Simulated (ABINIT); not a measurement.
## AgBr (Fm-3m): G0W0 in ABINIT against the wavefunction cutoff in GW

Aim: move the wavefunction cutoff in GW of a G0W0 run on AgBr (Fm-3m) over a wide range.

Main program and level: ABINIT 10.8.3; PBE and many-body steps on it, plane waves.

The database entry behind the starting cell differs from later determinations by our own check (about 0.6 % short of the room-temperature cell), so it need not match the best structure at ambient conditions.

### 1. The structure

Symmetry: Fm-3m, No. 225, cubic system. The conventional cell has a = 5.740 Å, b = 5.740 Å, c = 5.740 Å, α = 90.00°, β = 90.00°, γ = 90.00°. Nearest to Ag lie 6 Br at 2.87 Å. Nearest to Br lie 6 Ag at 2.87 Å. Farther neighbours and most contacts between anions are not listed.

The cell and positions come from the Crystallography Open Database and are kept as given unless a step says otherwise.

### 2. Screening, 4×4×4 mesh, 89 bands, screening to 163.3 eV

This step: ABINIT 10.8.3; RPA screening on PBE, plane waves, norm-conserving pseudopotentials.

The RPA dielectric matrix is built and inverted for each q.

Contents of run.abi:

```
acell 3*1.0 Angstrom
rprim 
  -0.000000000000 2.870150000000 2.870150000000
  2.870150000000 0.000000000000 2.870150000000
  2.870150000000 2.870150000000 0.000000000000
ntypat 2
znucl 47 35
natom 2
typat 1 2
xred 
  0.000000000000 0.000000000000 0.000000000000
  0.500000000000 0.500000000000 0.500000000000
pp_dirpath "pseudos"
pseudos "Ag.upf, Br.upf"
ecut 37
ngkpt 4 4 4
nshiftk 1
shiftk 0 0 0
kptopt 1
chksymbreak 0
istwfk *1
occopt 1
irdwfk 1
optdriver 3
nband 89
ecuteps 6
inclvkb 2
awtr 1
symchi 1
ecutwfn 11.1
indata_prefix "in"
outdata_prefix "out"
tmpdata_prefix "tmp"
```

Command:

```
$ OMP_NUM_THREADS=1 mpirun -n 8 abinit run.abi > log
```

The log of the run:

```text
.Version 10.8.3 of ABINIT. v10.8.2 released Aug 2026.

 Symmetries : space group Fm -3 m (#225); Bravais cF (face-center cubic)
[... echo of the input left out ...]
== DATASET  1 ==================================================================
-   mpi_nproc: 8, omp_nthreads: 1 (-1 if OMP is not activated)

--- !DatasetInfo
iteration_state: {dtset: 1, }
dimensions: {natom: 2, nkpt: 8, mband: 89, nsppol: 1, nspinor: 1, nspden: 1, mpw: 588, }
cutoff_energies: {ecut:  11.1, pawecutdg:  -1.0, }
electrons: {nelect:   2.60000000E+01, charge:   0.00000000E+00, occopt:   1.00000000E+00, tsmear:   1.00000000E-02, }

 SCREENING: Calculation of the susceptibility and dielectric matrices

 Based on a program developped by R.W. Godby, V. Olevano, G. Onida, and L. Reining.
 Incorporated in ABINIT by V. Olevano, G.-M. Rignanese, and M. Torrent.
.Using double precision arithmetic ; gwpc =  8

[... cell and pseudopotentials left out ...]
--------------------------------------------------------------------------------

 ==== K-mesh for the wavefunctions ====
 Number of points in the irreducible wedge :     8
[... list of points left out ...]
 Together with 48 symmetry operations and time-reversal symmetry
 yields    64 points in the full Brillouin Zone.

 ==== Q-mesh for the screening function ====
 Number of points in the irreducible wedge :     8
[... list of points left out ...]
 Together with 48 symmetry operations and time-reversal symmetry
 yields    64 points in the full Brillouin Zone.

 setmesh: FFT mesh size selected  =    20x   20x   20
          total number of points  =         8000

 vcoul_init : cutoff-mode = AUXILIARY_FUNCTION
 q-points for optical limit:   1
     1)      0.000010    0.000020    0.000030

- screening: taking advantage of time-reversal symmetry
- Maximum band index for partially occupied states nbvw = 13
- Remaining bands to be divided among processors   nbcw = 76
- Number of bands treated by each node ~9

 Number of electrons calculated from density =   25.6584; Expected =   26.0000
 average of density, n =  0.080406
 r_s =    1.4373
 omega_plasma =   27.3527 [eV]

 calculating chi0 at frequencies [eV] :
  1    0.000000E+00    0.000000E+00
  2    0.000000E+00    2.735268E+01

--------------------------------------------------------------------------------
  q-point number  1        q = ( 0.000000, 0.000000, 0.000000) [r.l.u.]
--------------------------------------------------------------------------------
[... chi0 elements left out ...]
 For q-point:  0.000010 0.000020 0.000030
  dielectric constant =   6.8708
  dielectric constant without local fields =   7.4155

  Average fulfillment of the sum rule on Im[epsilon] for q-point    1 :     60.67  [%]
[... wings left out ...]
  q-point number  2        q = ( 0.250000, 0.000000, 0.000000) [r.l.u.]
--------------------------------------------------------------------------------
[... chi0 elements left out ...]
  Average fulfillment of the sum rule on Im[epsilon] for q-point    2 :     77.21  [%]

 [... 6 further q-points ...]
```

The job ended after 8.5 s (8 MPI ranks of AMD EPYC 7R43, shared host; peak memory 0.75 GiB).

Numbers from this step:

| Item | Value |
| --- | --- |
| ε∞ with local fields, on this mesh, along the program's q direction | 6.871 |
| the same without local fields | 7.415 |
| plasma frequency | 27.35 eV |
| plane waves in the screening matrix | 229 |

Local fields lower ε∞ by 7 %. On a Γ-centred mesh this coarse the value itself is usually too large, while a short band sum pulls it down.

### 3. 11.1 Ha

This step: G0W0 on PBE, plane waves, norm-conserving pseudopotentials.

Edit run.abi of step 2 so:

```diff
@@ -23,8 +23,17 @@
 irdwfk 1
-optdriver 3
+optdriver 4
 nband 89
+gwcalctyp 0
+ecutsigx 11.1
+symsigma 1
+nkptgw 2
+kptgw 
+  0.5000000000 0.0000000000 0.0000000000
+  0.0000000000 0.0000000000 0.0000000000
+bdgw 
+  12 15
+  11 17
 ecuteps 6
-inclvkb 2
-awtr 1
-symchi 1
+irdscr 1
+ppmodel 1
 ecutwfn 11.1
```

The log of the run:

```text
.Version 10.8.3 of ABINIT. v10.8.2 released Aug 2026.

 Symmetries : space group Fm -3 m (#225); Bravais cF (face-center cubic)
[... echo of the input left out ...]
== DATASET  1 ==================================================================
-   mpi_nproc: 8, omp_nthreads: 1 (-1 if OMP is not activated)

--- !DatasetInfo
iteration_state: {dtset: 1, }
dimensions: {natom: 2, nkpt: 8, mband: 89, nsppol: 1, nspinor: 1, nspden: 1, mpw: 588, }
cutoff_energies: {ecut:  11.1, pawecutdg:  -1.0, }
electrons: {nelect:   2.60000000E+01, charge:   0.00000000E+00, occopt:   1.00000000E+00, tsmear:   1.00000000E-02, }

 SIGMA: Calculation of the GW corrections

 Based on a program developped by R.W. Godby, V. Olevano, G. Onida, and L. Reining.
 Incorporated in ABINIT by V. Olevano, G.-M. Rignanese, and M. Torrent.
.Using double precision arithmetic ; gwpc =  8

[... cell and pseudopotentials left out ...]
--------------------------------------------------------------------------------

 ==== K-mesh for the wavefunctions ====
 Number of points in the irreducible wedge :     8
[... list of points left out ...]
 Together with 48 symmetry operations and time-reversal symmetry
 yields    64 points in the full Brillouin Zone.

 ==== Q-mesh for screening function ====
 Number of points in the irreducible wedge :     8
[... list of points left out ...]
 Together with 48 symmetry operations and time-reversal symmetry
 yields    64 points in the full Brillouin Zone.

 vcoul_init : cutoff-mode = AUXILIARY_FUNCTION
 q-points for optical limit:   1
     1)      0.000010    0.000020    0.000030
 setmesh: FFT mesh size selected  =    24x   24x   24
          total number of points  =        13824

 Number of electrons calculated from density =   25.6584; Expected =   26.0000
 average of density, n =  0.080406
 r_s =    1.4373
 omega_plasma =   27.3527 [eV]

 === KS Band Gaps ===
  >>>> For spin  1
   Minimum direct gap =   2.6040 [eV], located at k-point      :   0.0000  0.0000  0.0000
   Fundamental gap    =   0.6721 [eV], Top of valence bands at :   0.5000  0.0000  0.0000
                                       Bottom of conduction at :   0.0000  0.0000  0.0000
 SIGMA fundamental parameters:
 PLASMON POLE MODEL  1
 number of plane-waves for SigmaX                  537
 number of plane-waves for SigmaC and W            229
 number of plane-waves for wavefunctions           537
 number of bands                                    89
 number of independent spin polarizations            1
 number of spinorial components                      1
 number of k-points in IBZ                           8
 number of q-points in IBZ                           8
 number of symmetry operations                      48
 number of k-points in BZ                           64
 number of q-points in BZ                           64
 number of frequencies for dSigma/dE                 9
 frequency step for dSigma/dE [eV]                0.25
 number of omega for Sigma on real axis              0
 max omega for Sigma on real axis  [eV]           0.00
 zcut for avoiding poles [eV]                     0.10

 EPSILON^-1 parameters (SCR file):
 dimension of the eps^-1 matrix on file            229
 dimension of the eps^-1 matrix used               229
 number of plane-waves for wavefunctions           537
 number of bands                                    89
 number of q-points in IBZ                           8
 number of frequencies                               2
 number of real frequencies                          1
 number of imag frequencies                          1

 matrix elements of self-energy operator (all in [eV])

 Perturbative Calculation

--- !SelfEnergy_ee
iteration_state: {dtset: 1, }
kpoint     : [   0.500,    0.000,    0.000, ]
spin       : 1
KS_gap     :    3.739
QP_gap     :    3.867
Delta_QP_KS:    0.129
data: !SigmaeeData |
     Band     E0 <VxcDFT>   SigX SigC(E0)      Z dSigC/dE  Sig(E)    E-E0       E
       12   4.902 -18.969 -22.072   3.266   0.807  -0.239 -18.838   0.131   5.033
       13   4.902 -18.969 -22.072   3.266   0.807  -0.239 -18.838   0.131   5.033
       14   8.640  -8.750  -4.605  -3.833   0.833  -0.201  -8.490   0.260   8.900
       15  11.496 -12.942  -6.948  -4.887   0.800  -0.250 -12.056   0.886  12.382

--- !SelfEnergy_ee
iteration_state: {dtset: 1, }
kpoint     : [   0.000,    0.000,    0.000, ]
spin       : 1
KS_gap     :    2.604
QP_gap     :    3.715
Delta_QP_KS:    1.111
data: !SigmaeeData |
     Band     E0 <VxcDFT>   SigX SigC(E0)      Z dSigC/dE  Sig(E)    E-E0       E
       11   2.970 -13.209 -16.659   2.536   0.796  -0.256 -13.937  -0.728   2.242
       12   2.970 -13.209 -16.659   2.536   0.796  -0.256 -13.937  -0.728   2.242
       13   2.970 -13.209 -16.659   2.536   0.796  -0.256 -13.937  -0.728   2.242
       14   5.574 -10.367  -6.244  -3.659   0.827  -0.209  -9.984   0.383   5.957
       15  14.829 -10.988  -5.828  -4.255   0.817  -0.224 -10.249   0.739  15.568
       16  14.829 -10.988  -5.828  -4.255   0.817  -0.224 -10.249   0.739  15.568
       17  14.829 -10.988  -5.828  -4.255   0.817  -0.224 -10.249   0.739  15.568

== END DATASET(S) ==============================================================
================================================================================

 -outvars: echo values of variables after computation  --------
           etotal      0.0000000000E+00
            nband          89
             nkpt           8
          spgroup         225
 [... the other variables as echoed above ...]

 Calculation completed.
```

Elapsed: 6.9 s, on 8 MPI ranks; peak memory 0.85 GiB.

This step gave:

```yaml
g0w0_gap_on_the_points_computed: 0.9240 eV
starting_gap_on_the_mesh: 0.6721 eV
k_of_the_valence_top: 0.5, 0, 0
k_of_the_conduction_bottom: 0, 0, 0
z_at_the_valence_top: 0.807
z_at_the_conduction_bottom: 0.827
least_direct_g0w0_gap_on_the_computed_points: 3.715 eV
```

### 4. Screening, 4×4×4 mesh, 89 bands, screening to 163.3 eV

This step: RPA screening on PBE, plane waves, norm-conserving pseudopotentials.

Edit run.abi of step 3 so:

```diff
@@ -23,18 +23,9 @@
 irdwfk 1
-optdriver 4
+optdriver 3
 nband 89
-gwcalctyp 0
-ecutsigx 11.1
-symsigma 1
-nkptgw 2
-kptgw 
-  0.5000000000 0.0000000000 0.0000000000
-  0.0000000000 0.0000000000 0.0000000000
-bdgw 
-  12 15
-  11 17
 ecuteps 6
-irdscr 1
-ppmodel 1
-ecutwfn 11.1
+inclvkb 2
+awtr 1
+symchi 1
+ecutwfn 18.5
 indata_prefix "in"
```

The log of the run:

```text
.Version 10.8.3 of ABINIT. v10.8.2 released Aug 2026.

 Symmetries : space group Fm -3 m (#225); Bravais cF (face-center cubic)
[... echo of the input left out ...]
== DATASET  1 ==================================================================
-   mpi_nproc: 8, omp_nthreads: 1 (-1 if OMP is not activated)

--- !DatasetInfo
iteration_state: {dtset: 1, }
dimensions: {natom: 2, nkpt: 8, mband: 89, nsppol: 1, nspinor: 1, nspden: 1, mpw: 1243, }
cutoff_energies: {ecut:  18.5, pawecutdg:  -1.0, }
electrons: {nelect:   2.60000000E+01, charge:   0.00000000E+00, occopt:   1.00000000E+00, tsmear:   1.00000000E-02, }

 SCREENING: Calculation of the susceptibility and dielectric matrices

 Based on a program developped by R.W. Godby, V. Olevano, G. Onida, and L. Reining.
 Incorporated in ABINIT by V. Olevano, G.-M. Rignanese, and M. Torrent.
.Using double precision arithmetic ; gwpc =  8

[... cell and pseudopotentials left out ...]
--------------------------------------------------------------------------------

 ==== K-mesh for the wavefunctions ====
 Number of points in the irreducible wedge :     8
[... list of points left out ...]
 Together with 48 symmetry operations and time-reversal symmetry
 yields    64 points in the full Brillouin Zone.

 ==== Q-mesh for the screening function ====
 Number of points in the irreducible wedge :     8
[... list of points left out ...]
 Together with 48 symmetry operations and time-reversal symmetry
 yields    64 points in the full Brillouin Zone.

 setmesh: FFT mesh size selected  =    24x   24x   24
          total number of points  =        13824

 vcoul_init : cutoff-mode = AUXILIARY_FUNCTION
 q-points for optical limit:   1
     1)      0.000010    0.000020    0.000030

- screening: taking advantage of time-reversal symmetry
- Maximum band index for partially occupied states nbvw = 13
- Remaining bands to be divided among processors   nbcw = 76
- Number of bands treated by each node ~9

 Number of electrons calculated from density =   25.9700; Expected =   26.0000
 average of density, n =  0.081382
 r_s =    1.4315
 omega_plasma =   27.5183 [eV]

 calculating chi0 at frequencies [eV] :
  1    0.000000E+00    0.000000E+00
  2    0.000000E+00    2.751826E+01

--------------------------------------------------------------------------------
  q-point number  1        q = ( 0.000000, 0.000000, 0.000000) [r.l.u.]
--------------------------------------------------------------------------------
[... chi0 elements left out ...]
 For q-point:  0.000010 0.000020 0.000030
  dielectric constant =   6.8491
  dielectric constant without local fields =   7.3964

  Average fulfillment of the sum rule on Im[epsilon] for q-point    1 :     61.71  [%]
[... wings left out ...]
  q-point number  2        q = ( 0.250000, 0.000000, 0.000000) [r.l.u.]
--------------------------------------------------------------------------------
[... chi0 elements left out ...]
  Average fulfillment of the sum rule on Im[epsilon] for q-point    2 :     76.33  [%]

 [... 6 further q-points ...]
```

Elapsed: 12 s, on 8 MPI ranks; peak memory 0.94 GiB.

Numbers from this step:

```yaml
eps_infinity_with_local_fields_on_this_mesh_along_the_program_s_q_direction: 6.849
the_same_without_local_fields: 7.396
plasma_frequency: 27.52 eV
plane_waves_in_the_screening_matrix: 229
```

### 5. 18.5 Ha

The self-energy is evaluated for the states that the input lists, and the levels follow from it, in one-shot runs by the linearised quasiparticle equation.

This step: G0W0 on PBE, plane waves, norm-conserving pseudopotentials.

Edit run.abi of step 4 so:

```diff
@@ -23,8 +23,17 @@
 irdwfk 1
-optdriver 3
+optdriver 4
 nband 89
+gwcalctyp 0
+ecutsigx 18.5
+symsigma 1
+nkptgw 2
+kptgw 
+  0.5000000000 0.0000000000 0.0000000000
+  0.0000000000 0.0000000000 0.0000000000
+bdgw 
+  12 15
+  11 17
 ecuteps 6
-inclvkb 2
-awtr 1
-symchi 1
+irdscr 1
+ppmodel 1
 ecutwfn 18.5
```

The log of the run:

```text
.Version 10.8.3 of ABINIT. v10.8.2 released Aug 2026.

 Symmetries : space group Fm -3 m (#225); Bravais cF (face-center cubic)
[... echo of the input left out ...]
== DATASET  1 ==================================================================
-   mpi_nproc: 8, omp_nthreads: 1 (-1 if OMP is not activated)

--- !DatasetInfo
iteration_state: {dtset: 1, }
dimensions: {natom: 2, nkpt: 8, mband: 89, nsppol: 1, nspinor: 1, nspden: 1, mpw: 1243, }
cutoff_energies: {ecut:  18.5, pawecutdg:  -1.0, }
electrons: {nelect:   2.60000000E+01, charge:   0.00000000E+00, occopt:   1.00000000E+00, tsmear:   1.00000000E-02, }

 SIGMA: Calculation of the GW corrections

 Based on a program developped by R.W. Godby, V. Olevano, G. Onida, and L. Reining.
 Incorporated in ABINIT by V. Olevano, G.-M. Rignanese, and M. Torrent.
.Using double precision arithmetic ; gwpc =  8

[... cell and pseudopotentials left out ...]
--------------------------------------------------------------------------------

 ==== K-mesh for the wavefunctions ====
 Number of points in the irreducible wedge :     8
[... list of points left out ...]
 Together with 48 symmetry operations and time-reversal symmetry
 yields    64 points in the full Brillouin Zone.

 ==== Q-mesh for screening function ====
 Number of points in the irreducible wedge :     8
[... list of points left out ...]
 Together with 48 symmetry operations and time-reversal symmetry
 yields    64 points in the full Brillouin Zone.

 vcoul_init : cutoff-mode = AUXILIARY_FUNCTION
 q-points for optical limit:   1
     1)      0.000010    0.000020    0.000030
 setmesh: FFT mesh size selected  =    30x   30x   30
          total number of points  =        27000

 Number of electrons calculated from density =   25.9700; Expected =   26.0000
[...]
number of omega for Sigma on real axis              0
 max omega for Sigma on real axis  [eV]           0.00
 zcut for avoiding poles [eV]                     0.10

 EPSILON^-1 parameters (SCR file):
 dimension of the eps^-1 matrix on file            229
 dimension of the eps^-1 matrix used               229
 number of plane-waves for wavefunctions          1243
 number of bands                                    89
 number of q-points in IBZ                           8
 number of frequencies                               2
 number of real frequencies                          1
 number of imag frequencies                          1

 matrix elements of self-energy operator (all in [eV])

 Perturbative Calculation

--- !SelfEnergy_ee
iteration_state: {dtset: 1, }
kpoint     : [   0.500,    0.000,    0.000, ]
spin       : 1
KS_gap     :    3.739
QP_gap     :    4.335
Delta_QP_KS:    0.596
data: !SigmaeeData |
     Band     E0 <VxcDFT>   SigX SigC(E0)      Z dSigC/dE  Sig(E)    E-E0       E
       12   4.902 -19.770 -23.799   3.523   0.800  -0.250 -20.175  -0.405   4.497
       13   4.902 -19.770 -23.799   3.523   0.800  -0.250 -20.175  -0.405   4.497
       14   8.640  -8.807  -4.738  -3.840   0.832  -0.201  -8.616   0.191   8.832
[...]
--- !SelfEnergy_ee
iteration_state: {dtset: 1, }
kpoint     : [   0.000,    0.000,    0.000, ]
spin       : 1
KS_gap     :    2.604
QP_gap     :    3.716
Delta_QP_KS:    1.112
data: !SigmaeeData |
     Band     E0 <VxcDFT>   SigX SigC(E0)      Z dSigC/dE  Sig(E)    E-E0       E
[...]
16  14.829 -11.407  -6.458  -4.240   0.822  -0.217 -10.824   0.584  15.412
       17  14.829 -11.407  -6.458  -4.240   0.822  -0.217 -10.824   0.584  15.412

== END DATASET(S) ==============================================================
================================================================================

 -outvars: echo values of variables after computation  --------
           etotal      0.0000000000E+00
            nband          89
             nkpt           8
          spgroup         225
 [... the other variables as echoed above ...]

 Calculation completed.
```

The job ended after 7.7 s (8 MPI ranks; peak memory 1 GiB; 58 s of CPU time).

Numbers from this step:

| Item | Value |
| --- | --- |
| G0W0 gap on the points computed | 1.436 eV |
| starting gap on the mesh | 0.6721 eV |
| k of the valence top | 0.5, 0, 0 |
| k of the conduction bottom | 0, 0, 0 |
| Z at the valence top | 0.8 |
| Z at the conduction bottom | 0.827 |
| least direct G0W0 gap on the computed points | 3.716 eV |

The gap on the mesh goes from 0.67 eV to 1.44 eV, a correction of +0.76 eV.

(Part 1 of 2 ends here.)

[Paths, hosts, dates, memory and timing lines, banners, echoed tables and standing remarks are left out of the program output.]

[Logs are printed without paths, hosts, clocks, repeated set-up lines and the standing remarks that a program may print on its own settings, such as how far it seeks lower states.]

[Runs of the session that timed out or met a known fault of the program may be left out.]

[Hosts, paths, dates, database ids (printed as entryN), source tags and the programs' standing remarks are cut or masked in the printed files.]

[G0W0 gaps are taken among the corrected bands and points alone; a level outside them can change the order at an edge.]

[Where the unnamed code stands beside ABINIT at settings called matched, ABINIT's density can come from a denser mesh and the files from another edition; pairs whose starting gaps differed by over 0.03 eV were left out, so agreement reads better than it is.]
